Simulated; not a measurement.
# The hydrogen interstitial H_i (antibonding, by P) in BP (F-43m) at charge 0

Aim: the structure, spin and electronic states of H_i (antibonding, by P) in BP (F-43m) with charge 0. The model is a cell of 54 host atoms with 1 H put in.

Main program and level: unnamed code; plane-wave PAW DFT, r2SCAN; relaxation and single points of a defect supercell.

## Step 1: Starting point

The cell holds 55 atoms: 27 B, 27 P and 1 H. Cell: a = 9.334 Å, b = 9.334 Å, c = 9.334 Å, α = 60.0°, β = 60.0°, γ = 60.0°. It derives from BP (space group F-43m). Nearest the centre at fractional (0.189, 0.523, 0.523): H55 at 0.00 Å, P10 at 1.39 Å, B17 at 1.95 Å, B29 at 1.95 Å, B33 at 1.95 Å, P46 at 2.13 Å, P8 at 2.13 Å, P4 at 2.13 Å.

The host's dielectric constants go in as inputs: 9.31 for the electrons alone, 9.42 with the ions, computed on the host (DFPT, PBEsol, on the r2SCAN cell), and a cell off the functional's own equilibrium shifts the ionic part.

The relaxed host is scaled by −3.0 % along all axes; the dielectric constants are those of the unstrained host.

The cell's shortest repeat is 9.3 Å.

The run is spin-polarised, with the moment locked to 1 μB.

## Step 2: Geometry, r2SCAN

Random displacements of about 0.05 Å break the site symmetry at the start, so that the relaxation can reach a distorted minimum if there is one. Forces are taken on a 2×2×2 shifted mesh. The electron count is odd, so at least one spin is unpaired; this run locks the moment at 1 μB.

The input, q0_M1.relax/input.yaml:

```yaml
crystal:
  lattice:
    - [0.0, 6.60041954, 6.60041954]
    - [6.60041954, 0.0, 6.60041954]
    - [6.60041954, 6.60041954, 0.0]
  atoms:
    - { symbol: B, position: [0.0, 0.0, 0.0] }
    - { symbol: P, position: [0.25, 0.25, 0.25] }
    - { symbol: B, position: [0.0, 0.0, 0.33333333] }
    - { symbol: P, position: [0.25, 0.25, 0.58333333] }
    - { symbol: B, position: [0.0, 0.0, 0.66666667] }
    - { symbol: P, position: [0.25, 0.25, 0.91666667] }
    - { symbol: B, position: [0.0, 0.33333333, 0.0] }
    - { symbol: P, position: [0.25, 0.58333333, 0.25] }
    - { symbol: B, position: [0.0, 0.33333333, 0.33333333] }
    - { symbol: P, position: [0.25, 0.58333333, 0.58333333] }
    - { symbol: B, position: [0.0, 0.33333333, 0.66666667] }
    - { symbol: P, position: [0.25, 0.58333333, 0.91666667] }
    - { symbol: B, position: [0.0, 0.66666667, 0.0] }
    - { symbol: P, position: [0.25, 0.91666667, 0.25] }
    - { symbol: B, position: [0.0, 0.66666667, 0.33333333] }
    - { symbol: P, position: [0.25, 0.91666667, 0.58333333] }
    - { symbol: B, position: [0.0, 0.66666667, 0.66666667] }
    - { symbol: P, position: [0.25, 0.91666667, 0.91666667] }
    - { symbol: B, position: [0.33333333, 0.0, 0.0] }
    - { symbol: P, position: [0.58333333, 0.25, 0.25] }
    - { symbol: B, position: [0.33333333, 0.0, 0.33333333] }
    - { symbol: P, position: [0.58333333, 0.25, 0.58333333] }
    - { symbol: B, position: [0.33333333, 0.0, 0.66666667] }
    - { symbol: P, position: [0.58333333, 0.25, 0.91666667] }
    - { symbol: B, position: [0.33333333, 0.33333333, 0.0] }
    - { symbol: P, position: [0.58333333, 0.58333333, 0.25] }
    - { symbol: B, position: [0.33333333, 0.33333333, 0.33333333] }
    - { symbol: P, position: [0.58333333, 0.58333333, 0.58333333] }
    - { symbol: B, position: [0.33333333, 0.33333333, 0.66666667] }
    - { symbol: P, position: [0.58333333, 0.58333333, 0.91666667] }
    - { symbol: B, position: [0.33333333, 0.66666667, 0.0] }
    - { symbol: P, position: [0.58333333, 0.91666667, 0.25] }
    - { symbol: B, position: [0.33333333, 0.66666667, 0.33333333] }
    - { symbol: P, position: [0.58333333, 0.91666667, 0.58333333] }
    - { symbol: B, position: [0.33333333, 0.66666667, 0.66666667] }
    - { symbol: P, position: [0.58333333, 0.91666667, 0.91666667] }
    - { symbol: B, position: [0.66666667, 0.0, 0.0] }
    - { symbol: P, position: [0.91666667, 0.25, 0.25] }
    - { symbol: B, position: [0.66666667, 0.0, 0.33333333] }
    - { symbol: P, position: [0.91666667, 0.25, 0.58333333] }
    - { symbol: B, position: [0.66666667, 0.0, 0.66666667] }
    - { symbol: P, position: [0.91666667, 0.25, 0.91666667] }
    - { symbol: B, position: [0.66666667, 0.33333333, 0.0] }
    - { symbol: P, position: [0.91666667, 0.58333333, 0.25] }
    - { symbol: B, position: [0.66666667, 0.33333333, 0.33333333] }
    - { symbol: P, position: [0.91666667, 0.58333333, 0.58333333] }
    - { symbol: B, position: [0.66666667, 0.33333333, 0.66666667] }
    - { symbol: P, position: [0.91666667, 0.58333333, 0.91666667] }
    - { symbol: B, position: [0.66666667, 0.66666667, 0.0] }
    - { symbol: P, position: [0.91666667, 0.91666667, 0.25] }
    - { symbol: B, position: [0.66666667, 0.66666667, 0.33333333] }
    - { symbol: P, position: [0.91666667, 0.91666667, 0.58333333] }
    - { symbol: B, position: [0.66666667, 0.66666667, 0.66666667] }
    - { symbol: P, position: [0.91666667, 0.91666667, 0.91666667] }
    - { symbol: H, position: [0.189277, 0.522611, 0.522611] }
  host:
    repeats: [3, 3, 3]
    atoms:
      - { symbol: B, position: [0.0, 0.0, 0.0] }
      - { symbol: P, position: [0.75, 0.75, 0.75] }
basis:
  ecutwfc: 500
  xc_grid: 2
hamiltonian:
  xc: r2scan
  pseudopotentials: { kind: paw, paw: { folder: soft_1 } }
kpoints:
  mp_grid: { grid: [2, 2, 2], shift: [0.5, 0.5, 0.5] }
magnetization:
  spin_polarized: true
  initial_magnetization: 1
  spin_locking: { lock_magnetization: hard }
scf:
  occupations: { method: fixed }
  max_iter: 80
output:
  forces: true
  charged_corrections:
    epsilon: 9.31
    static_epsilon: 9.42
    defect_position: [0.189277, 0.522611, 0.522611]
relax:
  f_tol: 0.02
  max_steps: 80
  random_displacement: { amplitude: 0.05, seed: 1739 }
checkpoint:
  write: "../q0_M1.relax.run"
  compress: false
  write_wavefunctions: true
  write_every: 100000
```

Run with:

```
$ dft run input.yaml --threads 4 --pin off --max-ram 7536MiB --backend cpu --events-out ev --progress --plain --runs-dir out
```

Numbers of over 12 decimals in the logs are rounded to 6 here.

Output:

```text
[... repeated set-up lines and file paths are left out, and long positions are rounded to six places ...]
Warning: This run holds its total moment fixed (magnetization.spin_locking.lock_magnetization: hard) and mixes its density by anderson or broyden (scf.mixing.algorithm, typed or taken by auto). [...]
Engine: dft, aarch64-unknown-linux-gnu
Pseudopotentials: kind: paw
Pseudopotential: B, paw, valence charge 3, recommended cutoff 500 eV (meta_gga), soft_1/B.paw
Pseudopotential: P, paw, valence charge 5, recommended cutoff 500 eV (meta_gga), soft_1/P.paw
Pseudopotential: H, paw, valence charge 1, recommended cutoff 500 eV (meta_gga), soft_1/H.paw
Functional definition: r2SCAN
  parameter k0 = 0.174
  parameter k1 = 0.065
  parameter a1 = 4.9479
  exchange = r2scan_x(k0 = k0, k1 = k1, a1 = a1)
  correlation = r2scan_c
Crystal: 55 atoms, lattice volume = 575.102 Å³
Basis set: ecut = 500 eV, 14553 PW (Γ), exchange–correlation on 144×144×144 points (8 copies of the dense FFT grid, shifted against one another)
Bands: 164, of which v1, the nominal top of the filled ones, is band 109 counted from 1 (108 counted from 0)
Symmetry: 1 space group operations
k-points: 4 of 8 (time reversal used)
Non-local potential: B, projectors of the file, l = 0: 2, l = 1: 2, l = 2: 1
Non-local potential: P, projectors of the file, l = 0: 2, l = 1: 2, l = 2: 1
Non-local potential: H, projectors of the file, l = 0: 2, l = 1: 1
PAW form: soft (Blöchl's): semilocal exchange-correlation on the pseudo side does not see the compensation charge
PAW frozen core: B, regenerated for the run's functional (the file was generated under x = pbe(κ = 0.804, μ = 0.219515), c = pbe(β = 0.066725))
PAW frozen core: P, regenerated for the run's functional (the file was generated under x = pbe(κ = 0.804, μ = 0.219515), c = pbe(β = 0.066725))
PAW one-centre angular grid: B, 302 points (default); XC on 223 of its mesh's 2233 points in the sphere
PAW one-centre angular grid: P, 302 points (default); XC on 160 Gauss nodes
PAW one-centre angular grid: H, 302 points (default); XC on 160 Gauss nodes
Initial density: superposition of atomic densities (chi_scale 0.1, normalization cell)
Starting moments: Σ|m| = 1 μB on 55 of 55 sites
Initial wavefunctions: pseudopotential atomic-orbital guess
Functional: x = r2scan, c = r2scan; τ floored in thin density (d = 2e-4 eV/Å³)
SCF iter   1: F=—  HF=-24771.160067 eV  |F-HF|=—  |Δ(HF+E_count)|=         —  Δρ=5.03e-2 (↑5.03e-2 ↓4.96e-2)  dr2=6.05e1  dr2_τ=1.87e0  dr2_m=8.78e-2  M=1.000 μB ∫|m|=1.003 μB  β_m=1.20  ethr=3.10e-3  ⟨swp⟩=5.8  Hψ=4737  notcnv=0  defer=406
preconditioner: auto → Resta (q_TF=auto, 2.319 Å⁻¹)  ε∞=4.4  [insulator: Δε(μ)=0.392 eV  Ē_g=12.330 eV  n_scr=112 (ndim 8)  ℏωp=22.8 eV  f_vac=0.000  ε∞_Penn≈4.4]
spin=Collinear: Resta preconditioning applied to the charge; magnetization (m = ρ↑ − ρ↓) channel mixes plain (no charge-response kernel on spin).
SCF iter   2: F=—  HF=-24763.040780 eV  |F-HF|=—  |Δ(HF+E_count)|=    8.12e0  Δρ=3.44e-2 (↑3.44e-2 ↓3.43e-2)  dr2=2.75e1  dr2_τ=6.29e-2  dr2_m=3.48e-3  M=1.000 μB ∫|m|=1.103 μB  β_m=1.20  ethr=3.10e-3  ⟨swp⟩=2.5  Hψ=2291  notcnv=0  defer=407  κ⁻¹=1.0e0(r=1)
SCF iter   3: F=—  HF=-24758.387206 eV  |F-HF|=—  |Δ(HF+E_count)|=    4.65e0  Δρ=1.16e-2 (↑1.14e-2 ↓1.16e-2)  dr2=2.83e0  dr2_τ=1.24e-2  dr2_m=4.15e-3  M=1.000 μB ∫|m|=1.205 μB  β_m=1.20  ethr=3.10e-3  ⟨swp⟩=2.9  Hψ=1863  notcnv=0  defer=416  κ⁻¹=6.6e-2(r=2)
SCF iter   4: F=—  HF=-24758.294688 eV  |F-HF|=—  |Δ(HF+E_count)|=   9.25e-2  Δρ=5.68e-3 (↑5.66e-3 ↓5.68e-3)  dr2=7.41e-1  dr2_τ=2.45e-3  dr2_m=5.51e-4  M=1.000 μB ∫|m|=1.162 μB  β_m=1.20  ethr=1.30e-3  ⟨swp⟩=3.2  Hψ=1804  notcnv=0  defer=426  κ⁻¹=5.6e-3(r=3)
SCF iter   5: F=—  HF=-24758.254686 eV  |F-HF|=—  |Δ(HF+E_count)|=   4.00e-2  Δρ=1.17e-3 (↑1.17e-3 ↓1.15e-3)  dr2=1.46e-2  dr2_τ=5.49e-4  dr2_m=1.90e-3  M=1.000 μB ∫|m|=1.112 μB  β_m=1.20  ethr=3.41e-4  ⟨swp⟩=2.9  Hψ=2019  notcnv=0  defer=427  κ⁻¹=1.8e-4(r=4)
SCF iter   6: F=—  HF=-24758.264737 eV  |F-HF|=—  |Δ(HF+E_count)|=   1.01e-2  Δρ=7.24e-4 (↑7.24e-4 ↓7.20e-4)  dr2=5.40e-3  dr2_τ=1.92e-4  dr2_m=6.56e-5  M=1.000 μB ∫|m|=1.140 μB  β_m=1.20  ethr=6.71e-6  ⟨swp⟩=3.5  Hψ=1849  notcnv=0  defer=428  κ⁻¹=8.4e-5(r=5)
SCF iter   7: F=—  HF=-24758.266816 eV  |F-HF|=—  |Δ(HF+E_count)|=   2.08e-3  Δρ=4.02e-4 (↑4.02e-4 ↓4.00e-4)  dr2=1.52e-3  dr2_τ=6.02e-5  dr2_m=2.87e-5  M=1.000 μB ∫|m|=1.143 μB  β_m=1.20  ethr=2.49e-6  ⟨swp⟩=2.5  Hψ=1577  notcnv=0  defer=428  κ⁻¹=3.3e-5(r=6)
SCF iter   8: F=—  HF=-24758.268119 eV  |F-HF|=—  |Δ(HF+E_count)|=   1.30e-3  Δρ=8.98e-5 (↑8.08e-5 ↓8.98e-5)  dr2=1.25e-4  dr2_τ=1.09e-6  dr2_m=1.29e-6  M=1.000 μB ∫|m|=1.139 μB  β_m=1.20  ethr=6.98e-7  ⟨swp⟩=2.0  Hψ=1817  notcnv=0  defer=428  κ⁻¹=1.9e-6(r=7)
SCF iter   9: F=—  HF=-24758.268160 eV  |F-HF|=—  |Δ(HF+E_count)|=   4.06e-5  Δρ=3.09e-5 (↑3.09e-5 ↓2.74e-5)  dr2=1.47e-5  dr2_τ=2.88e-7  dr2_m=3.09e-7  M=1.000 μB ∫|m|=1.138 μB  β_m=1.20  ethr=5.74e-8  ⟨swp⟩=2.0  Hψ=1746  notcnv=0  defer=428  κ⁻¹=6.7e-7(r=8)
SCF iter  10: F=—  HF=-24758.268162 eV  |F-HF|=—  |Δ(HF+E_count)|=   1.75e-6  Δρ=9.00e-6 (↑9.00e-6 ↓8.95e-6)  dr2=9.05e-7  dr2_τ=1.37e-7  dr2_m=5.98e-8  M=1.000 μB ∫|m|=1.137 μB  β_m=1.20  ethr=4.61e-9  ⟨swp⟩=4.0  Hψ=3443  notcnv=0  κ⁻¹=8.8e-8(r=8)
SCF iter  11: F=-24758.268160 eV  HF=-24758.268161 eV  |F-HF|=6.36e-7  |Δ(HF+E_count)|=   1.07e-6  Δρ=5.13e-6 (↑5.13e-6 ↓4.93e-6)  dr2=2.78e-7  dr2_τ=5.88e-8  dr2_m=4.37e-9  M=1.000 μB ∫|m|=1.138 μB  ethr=4.17e-10  ⟨swp⟩=3.0  Hψ=3077  notcnv=0
SCF 1 converged in 11 iterations: F = -24758.268160 eV  dr2 = 2.78e-7
  greatest PAW one-centre occupation: 0.773 electrons in one spin orbital (limit 2), on the P atom at site 3 (counted from 0), in its partial waves of l = 0
relax step   1: F+E_penalty+E_count = -24758.26815991 eV  Δ(F+E_penalty+E_count) = +0.000e0 eV  max|allowed force component| = 2.151e0 eV/Å  Δτ_max = 0.0000 Å  (11 SCF iters, dr2 threshold 1.00e-5 eV, accepted)
[... the SCF cycles and remarks between the steps are left out from here to the last step ...]
relax step   2: F+E_penalty+E_count = -24759.87758691 eV  Δ(F+E_penalty+E_count) = -1.609e0 eV  max|allowed force component| = 1.129e0 eV/Å  Δτ_max = 0.1175 Å  (7 SCF iters, dr2 threshold 1.00e-4 eV, accepted)
relax step   3: F+E_penalty+E_count = -24760.37237978 eV  Δ(F+E_penalty+E_count) = -4.948e-1 eV  max|allowed force component| = 1.876e-1 eV/Å  Δτ_max = 0.2000 Å  (7 SCF iters, dr2 threshold 7.96e-5 eV, accepted)
relax step   4: F+E_penalty+E_count = -24760.40114870 eV  Δ(F+E_penalty+E_count) = -2.877e-2 eV  max|allowed force component| = 3.950e-2 eV/Å  Δτ_max = 0.1909 Å  (9 SCF iters, dr2 threshold 2.20e-6 eV, accepted)
SCF iter   1: F=—  HF=-24760.400693 eV  |F-HF|=—  |Δ(HF+E_count)|=         —  Δρ=4.11e-4 (↑4.11e-4 ↓2.17e-4)  dr2=8.07e-4  dr2_τ=6.03e-5  dr2_m=3.13e-4  M=1.000 μB ∫|m|=1.161 μB  β_m=1.20  ethr=3.73e-6  ⟨swp⟩=5.5  Hψ=2651  notcnv=0  defer=427
SCF iter   2: F=—  HF=-24760.401681 eV  |F-HF|=—  |Δ(HF+E_count)|=   9.88e-4  Δρ=1.73e-4 (↑1.73e-4 ↓1.50e-4)  dr2=3.89e-4  dr2_τ=9.15e-7  dr2_m=4.66e-6  M=1.000 μB ∫|m|=1.161 μB  β_m=1.20  ethr=3.72e-7  ⟨swp⟩=2.9  Hψ=2259  notcnv=0  defer=427  κ⁻¹=1.0e0(r=1)
SCF iter   3: F=—  HF=-24760.401728 eV  |F-HF|=—  |Δ(HF+E_count)|=   4.70e-5  Δρ=1.05e-4 (↑1.02e-4 ↓1.05e-4)  dr2=1.55e-4  dr2_τ=3.94e-7  dr2_m=6.23e-7  M=1.000 μB ∫|m|=1.161 μB  β_m=1.20  ethr=1.79e-7  ⟨swp⟩=2.0  Hψ=1642  notcnv=0  defer=427  κ⁻¹=1.2e-1(r=2)
SCF iter   4: F=—  HF=-24760.401764 eV  |F-HF|=—  |Δ(HF+E_count)|=   3.59e-5  Δρ=3.78e-5 (↑2.07e-5 ↓3.78e-5)  dr2=1.15e-5  dr2_τ=5.53e-8  dr2_m=9.51e-7  M=1.000 μB ∫|m|=1.161 μB  β_m=1.20  ethr=7.13e-8  ⟨swp⟩=2.0  Hψ=1666  notcnv=0  defer=427  κ⁻¹=1.8e-2(r=3)
SCF iter   5: F=—  HF=-24760.401598 eV  |F-HF|=—  |Δ(HF+E_count)|=   1.65e-4  Δρ=1.31e-5 (↑1.05e-5 ↓1.31e-5)  dr2=2.75e-6  dr2_τ=8.72e-9  dr2_m=3.64e-8  M=1.000 μB ∫|m|=1.161 μB  β_m=1.20  ethr=5.28e-9  ⟨swp⟩=2.5  Hψ=1808  notcnv=0  defer=427  κ⁻¹=3.3e-3(r=4)
SCF iter   6: F=—  HF=-24760.401600 eV  |F-HF|=—  |Δ(HF+E_count)|=   1.68e-6  Δρ=6.44e-6 (↑6.44e-6 ↓5.08e-6)  dr2=5.66e-7  dr2_τ=3.42e-9  dr2_m=1.03e-8  M=1.000 μB ∫|m|=1.161 μB  β_m=1.20  ethr=1.27e-9  ⟨swp⟩=2.0  Hψ=1802  notcnv=0  defer=427  κ⁻¹=7.5e-4(r=5)
SCF iter   7: F=—  HF=-24760.401600 eV  |F-HF|=—  |Δ(HF+E_count)|=   1.75e-7  Δρ=2.21e-6 (↑2.21e-6 ↓2.06e-6)  dr2=6.73e-8  dr2_τ=4.95e-10  dr2_m=1.32e-9  M=1.000 μB ∫|m|=1.161 μB  β_m=1.20  ethr=4.61e-11  ⟨swp⟩=2.9  Hψ=4007  notcnv=0  κ⁻¹=6.4e-5(r=6)
SCF iter   8: F=-24760.401600 eV  HF=-24760.401600 eV  |F-HF|=1.24e-8  |Δ(HF+E_count)|=   4.79e-8  Δρ=1.08e-6 (↑9.53e-7 ↓1.08e-6)  dr2=1.36e-8  dr2_τ=1.25e-10  dr2_m=3.73e-10  M=1.000 μB ∫|m|=1.161 μB  ethr=3.10e-11  ⟨swp⟩=3.9  Hψ=3097  notcnv=0
SCF 5 converged in 8 iterations: F = -24760.401600 eV  dr2 = 1.36e-8
relax step   5: F+E_penalty+E_count = -24760.40160027 eV  Δ(F+E_penalty+E_count) = -4.516e-4 eV  max|allowed force component| = 1.240e-2 eV/Å  Δτ_max = 0.0212 Å  (8 SCF iters, accepted)
NSCF: frozen V_eff on 4 k-points
the band table was solved once a step of the walk had ended and its energy, with any forces and stress, was formed, with the checks that follow a solve (7848 applications of the Hamiltonian). They found nothing against the state; [...]
iter 1 solved again at ethr=6.27e-12 eV; its pass at ethr=3.10e-3 eV (dr2=1.36e-8 eV) is discarded
SCF iter   1: F=—  HF=-24760.401600 eV  |F-HF|=—  |Δ(HF+E_count)|=         —  Δρ=1.08e-6 (↑9.52e-7 ↓1.08e-6)  dr2=1.36e-8  dr2_τ=1.25e-10  dr2_m=3.71e-10  M=1.000 μB ∫|m|=1.161 μB  β_m=1.20  ethr=6.27e-12  ⟨swp⟩=1.0  Hψ=3656  notcnv=0
SCF iter   2: F=-24760.401600 eV  HF=-24760.401600 eV  |F-HF|=6.89e-9  |Δ(HF+E_count)|=   8.83e-9  Δρ=7.65e-7 (↑7.18e-7 ↓7.65e-7)  dr2=7.20e-9  dr2_τ=5.99e-11  dr2_m=2.63e-11  M=1.000 μB ∫|m|=1.161 μB  ethr=6.27e-12  ⟨swp⟩=3.0  Hψ=2431  notcnv=0
SCF 6 converged in 2 iterations: F = -24760.401600 eV  dr2 = 7.20e-9
NSCF: frozen V_eff on 4 k-points
the band table was solved once a step of the walk had ended and its energy, with any forces and stress, was formed, with the checks that follow a solve (4844 applications of the Hamiltonian). They found nothing against the state; [...]
SCF converged after 2 iterations
Stability not checked: this state was not tested for a lower state beside it, because the mixer in use, unlike msr1, does not test its closes by its own steps (another_mixer; see scf.mixing.algorithm and scf.lower_state_search)
Magnetization: 1.0000 μB (109.0000 up, 108.0000 down)
Absolute magnetization: 1.1640 μB (∫|ρ↑−ρ↓|, with the PAW one-centre terms)
Spin contamination: 0.0064 ħ² per cell (⟨S²⟩ above its minimum at these occupations)
Per-site moments (μB) at R_I (Å): [(0.00142448, 0.785164), (0.00172757, 0.783852), (0.00303532, 0.785927), [... 52 left out ...]
Free energy (F): -24760.401600 eV
Harris-Foulkes:  -24760.401600 eV  (|F-HF|=6.89e-9)
Internal energy: -24760.401600 eV  (E = F + TS)
E sigma→0 (E₀):  -24760.401600 eV
Fermi energy:    10.307103 (↑ 10.282293, ↓ 10.307103) eV
--- Per-component energies (eV) ---
  E_band       = 720.384534
  E_kinetic    = 3411.179432
  E_local      = -1450.085416  (includes V_loc(G=0)·N_el)
  E_nonlocal   = 1061.579333
  E_hartree    = 432.777848
  E_xc         = -2796.535961
  E_vxc        = -3022.123415  (∫ρ·V_xc dr)
  E_paw        = -17439.331396  (= ΣΔE_a)
  E_vpaw       = -282.902800  (= ΣTr[D̂ρ^β])
  E_aug_tail   = -0.000057  (compensation charges beyond the density's cutoff)
  E_vtau       = 137.181784  (kinetic-family band-sum trace: ∫τ·v_τ [+ j·A + Jᵃ·Aᵃ] dr)
  E_ewald      = -7977.034703
  E_core_change = -2.950681  (= ΣΔE_core)
  E_smearing   = -0.000000  (= −TS)
  E_closure    = -0.000000  (closes the sum)
  Σ components = -24760.401600   (vs F -24760.401600, Δ=0.00e0)
--- Forces (eV/Å), atoms counted from 1 ---
  atom   1  B      0.00038132    -0.00201117    -0.00224459
  atom   2  P      0.00039187     0.00158466     0.00134089
  [... 1 atom left out ...]
  atom   4  P     -0.01215791     0.01103199    -0.00990020
  [... 3 atoms left out ...]
  atom   8  P     -0.01240057    -0.00959408     0.01179472
  [... 1 atom left out ...]
  atom  10  P     -0.01052707    -0.00594147    -0.00510907
  atom  11  B      0.00378060     0.00171078     0.00256968
  [... 3 atoms left out ...]
  atom  15  B      0.00381042     0.00371998     0.00069630
  [... 1 atom left out ...]
  atom  17  B      0.01087091     0.00218329     0.00170614
  [... 11 atoms left out ...]
  atom  29  B      0.00546473     0.00352582     0.00038887
  [... 3 atoms left out ...]
  atom  33  B      0.00556697     0.00050454     0.00232414
  [... 12 atoms left out ...]
  atom  46  P      0.00686857    -0.00984344    -0.00928626
  [... 8 atoms left out ...]
  atom  55  H     -0.00068397     0.00201552     0.00255301
  max |Σ_I F_I| component: 3.90e-4 eV/Å
--- Band table (eV; the first three rows and the last of 8) ---
  k-point 0 ↑: bands = ["-6.5477", "-5.4459", "-4.8571", "-4.6464", [... 156 left out ...] "17.2231", "17.2234", "17.9988", "18.4496"]
  k-point 1 ↑: bands = ["-6.1876", "-5.7961", "-5.4196", "-5.0874", [... 156 left out ...] "17.2018", "17.3251", "17.3747", "17.5319"]
  [... further k-points left out ...]
--- Relaxed structure (5 steps of the walk, 5 accepted, 0 SCFs on fresh bases) ---
  F+E_penalty+E_count = -24760.40160027 eV   max|allowed force component| = 1.240e-2 eV/Å
  atoms:
    - { symbol: B, position: [0.000868, 1.7585392577881527e-5, -0.000208] }
    - { symbol: P, position: [0.250792, 0.249758, 0.249534] }
    [... 1 atom left out ...]
    - { symbol: P, position: [0.250962, 0.249532, 0.583271] }
    [... 3 atoms left out ...]
    - { symbol: P, position: [0.250949, 0.583497, 0.249316] }
    [... 1 atom left out ...]
    - { symbol: P, position: [0.251006, 0.583561, 0.583341] }
    - { symbol: B, position: [-0.000432, 0.332115, 0.667729] }
    [... 3 atoms left out ...]
    - { symbol: B, position: [-0.000439, 0.667961, 0.331884] }
    [... 1 atom left out ...]
    - { symbol: B, position: [-0.000433, 0.667965, 0.667735] }
    [... 11 atoms left out ...]
    - { symbol: B, position: [0.335446, 0.332108, 0.667728] }
    [... 3 atoms left out ...]
    - { symbol: B, position: [0.335438, 0.667955, 0.331886] }
    [... 12 atoms left out ...]
    - { symbol: P, position: [0.916935, 0.583523, 0.583294] }
    [... 8 atoms left out ...]
    - { symbol: H, position: [0.167244, 0.500296, 0.500177] }
```

Elapsed: 5.4 min, on 4 threads of Arm Neoverse V1, shared host; peak memory 3.3 GiB.

Relaxation path:

| step | energy less that of the first step (eV) | largest force component (eV/Å) |
| --- | --- | --- |
| 1 | 0.0000 | 2.1510 |
| 2 | -1.6094 | 1.1288 |
| 3 | -2.1042 | 0.1876 |
| 4 | -2.1330 | 0.0395 |
| 5 | -2.1334 | 0.0124 |

The atoms that moved most (Å, from the sites as typed, ahead of the random displacement, the mean shift of all atoms taken out):

| atom | dx | dy | dz | length |
| --- | --- | --- | --- | --- |
| H55 | -0.289 | -0.292 | -0.293 | 0.504 |
| B29 | 0.005 | 0.022 | 0.006 | 0.024 |
| B33 | 0.005 | 0.006 | 0.022 | 0.024 |
| B17 | 0.022 | 0.006 | 0.006 | 0.024 |
| B35 | 0.011 | 0.011 | 0.011 | 0.019 |
| P10 | 0.008 | 0.008 | 0.008 | 0.014 |
| B27 | -0.011 | 0.006 | 0.006 | 0.014 |
| B15 | 0.005 | -0.011 | 0.006 | 0.014 |

The largest force component ends at 0.0124 eV/Å, within the tolerance of 0.02 eV/Å. The energy fell by 2.13 eV, counted from the randomly displaced start.

Neighbours of H55 at the end:

| atom | distance (Å) |
| --- | --- |
| P10 | 1.907 |
| P46 | 1.908 |
| P4 | 1.911 |
| P8 | 1.912 |
| B17 | 2.213 |
| B29 | 2.216 |
| B33 | 2.217 |
| B11 | 2.217 |
| B15 | 2.218 |
| B27 | 2.221 |

(Part 1 of 2 ends here.)

[Logs are printed without paths, hosts, clocks, repeated set-up lines and the standing remarks that a program may print on its own settings, such as how far it seeks lower states.]

[Hosts, paths, dates, database ids (printed as entryN), source tags and the programs' standing remarks are cut or masked in the printed files.]

[A defect's name tells the site on which it was built; relaxed atoms can leave that site.]

[For some hosts the program warned that the k-mesh of the response run may be too coarse for force constants and the static dielectric constant; such warnings are not shown here.]
